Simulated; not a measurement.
Records of electronic-structure calculations.

## ThMg2 (Fd-3m): from the cell to its phonons

Symmetry: Fd-3m, No. 227, cubic system. Conventional cell: a = 8.570 Å, b = 8.570 Å, c = 8.570 Å, α = 90.00°, β = 90.00°, γ = 90.00°. Nearest to Mg lie 6 Mg at 3.03 Å and 6 Th at 3.55 Å. Nearest to Th lie 12 Mg at 3.55 Å and 4 Th at 3.71 Å. Farther neighbours are not listed.

```yaml
method: DFT PBEsol, scalar-relativistic, plane waves, PAW
program: unnamed code
settings_of_one_run: cutoff 420 eV, 8×8×8 k-mesh, 2×2×2 q-mesh, Methfessel-Paxton occupations, smearing width 0.2 eV
cost: 4 runs, 8.6 min in all on 4 threads of Arm Neoverse V2, shared host (the runs of this entry)
notes: The program’s warnings: eigensolver not converged and phonon interpolation lacks quadrupole term. The volume was held at that of the database entry and not relaxed, so the modes belong to a cell under -1.92 GPa at this level. With no gap, or one that is small against the smearing, the frequencies hang on the k mesh and the smearing, most of all near Kohn anomalies. Spin-orbit coupling is left out, which can matter for the heavy elements here. A phonon run warned that its eigensolver left some bands unconverged in a pass. These are harmonic frequencies at zero temperature: anharmonic shifts, linewidths and thermal expansion are left out.
space_group_within_0p01_a: Fd-3m
volume_per_atom: 26.2 Å³
electronic_character: no gap on this mesh
highest_optical_mode_at_the_zone_centre_no_lo_to_term: 328 cm⁻¹
lowest_optical_zone_centre_mode: 48.9 cm⁻¹
lowest_mode_on_the_q_mesh_acoustic_modes_at_gamma_apart: 39.2 cm⁻¹
highest_frequency_on_the_path_or_at_a_solved_wavevector: 328 cm⁻¹
zero_point_energy_per_atom: 27.6 meV
heat_capacity_at_300_k: 23.7 J/(mol atoms K)
vibrational_entropy_at_300_k: 38.9 J/(mol atoms K)
debye_temperature_second_moment: 313 K
imaginary_modes_on_the_2x2x2_q_mesh: none
```

The structure is a minimum as far as tested: no mode is imaginary at the 3 irreducible wavevectors of the 2×2×2 mesh, and the softest away from the acoustic zeros lies at 39 cm⁻¹. The optical modes at Γ span 49 to 328 cm⁻¹.

[Logs are printed without paths, hosts, clocks, repeated set-up lines and the standing remarks that a program may print on its own settings, such as how far it seeks lower states.]

[Hosts, paths, dates, database ids (printed as entryN), source tags and the programs' standing remarks are cut or masked in the printed files.]
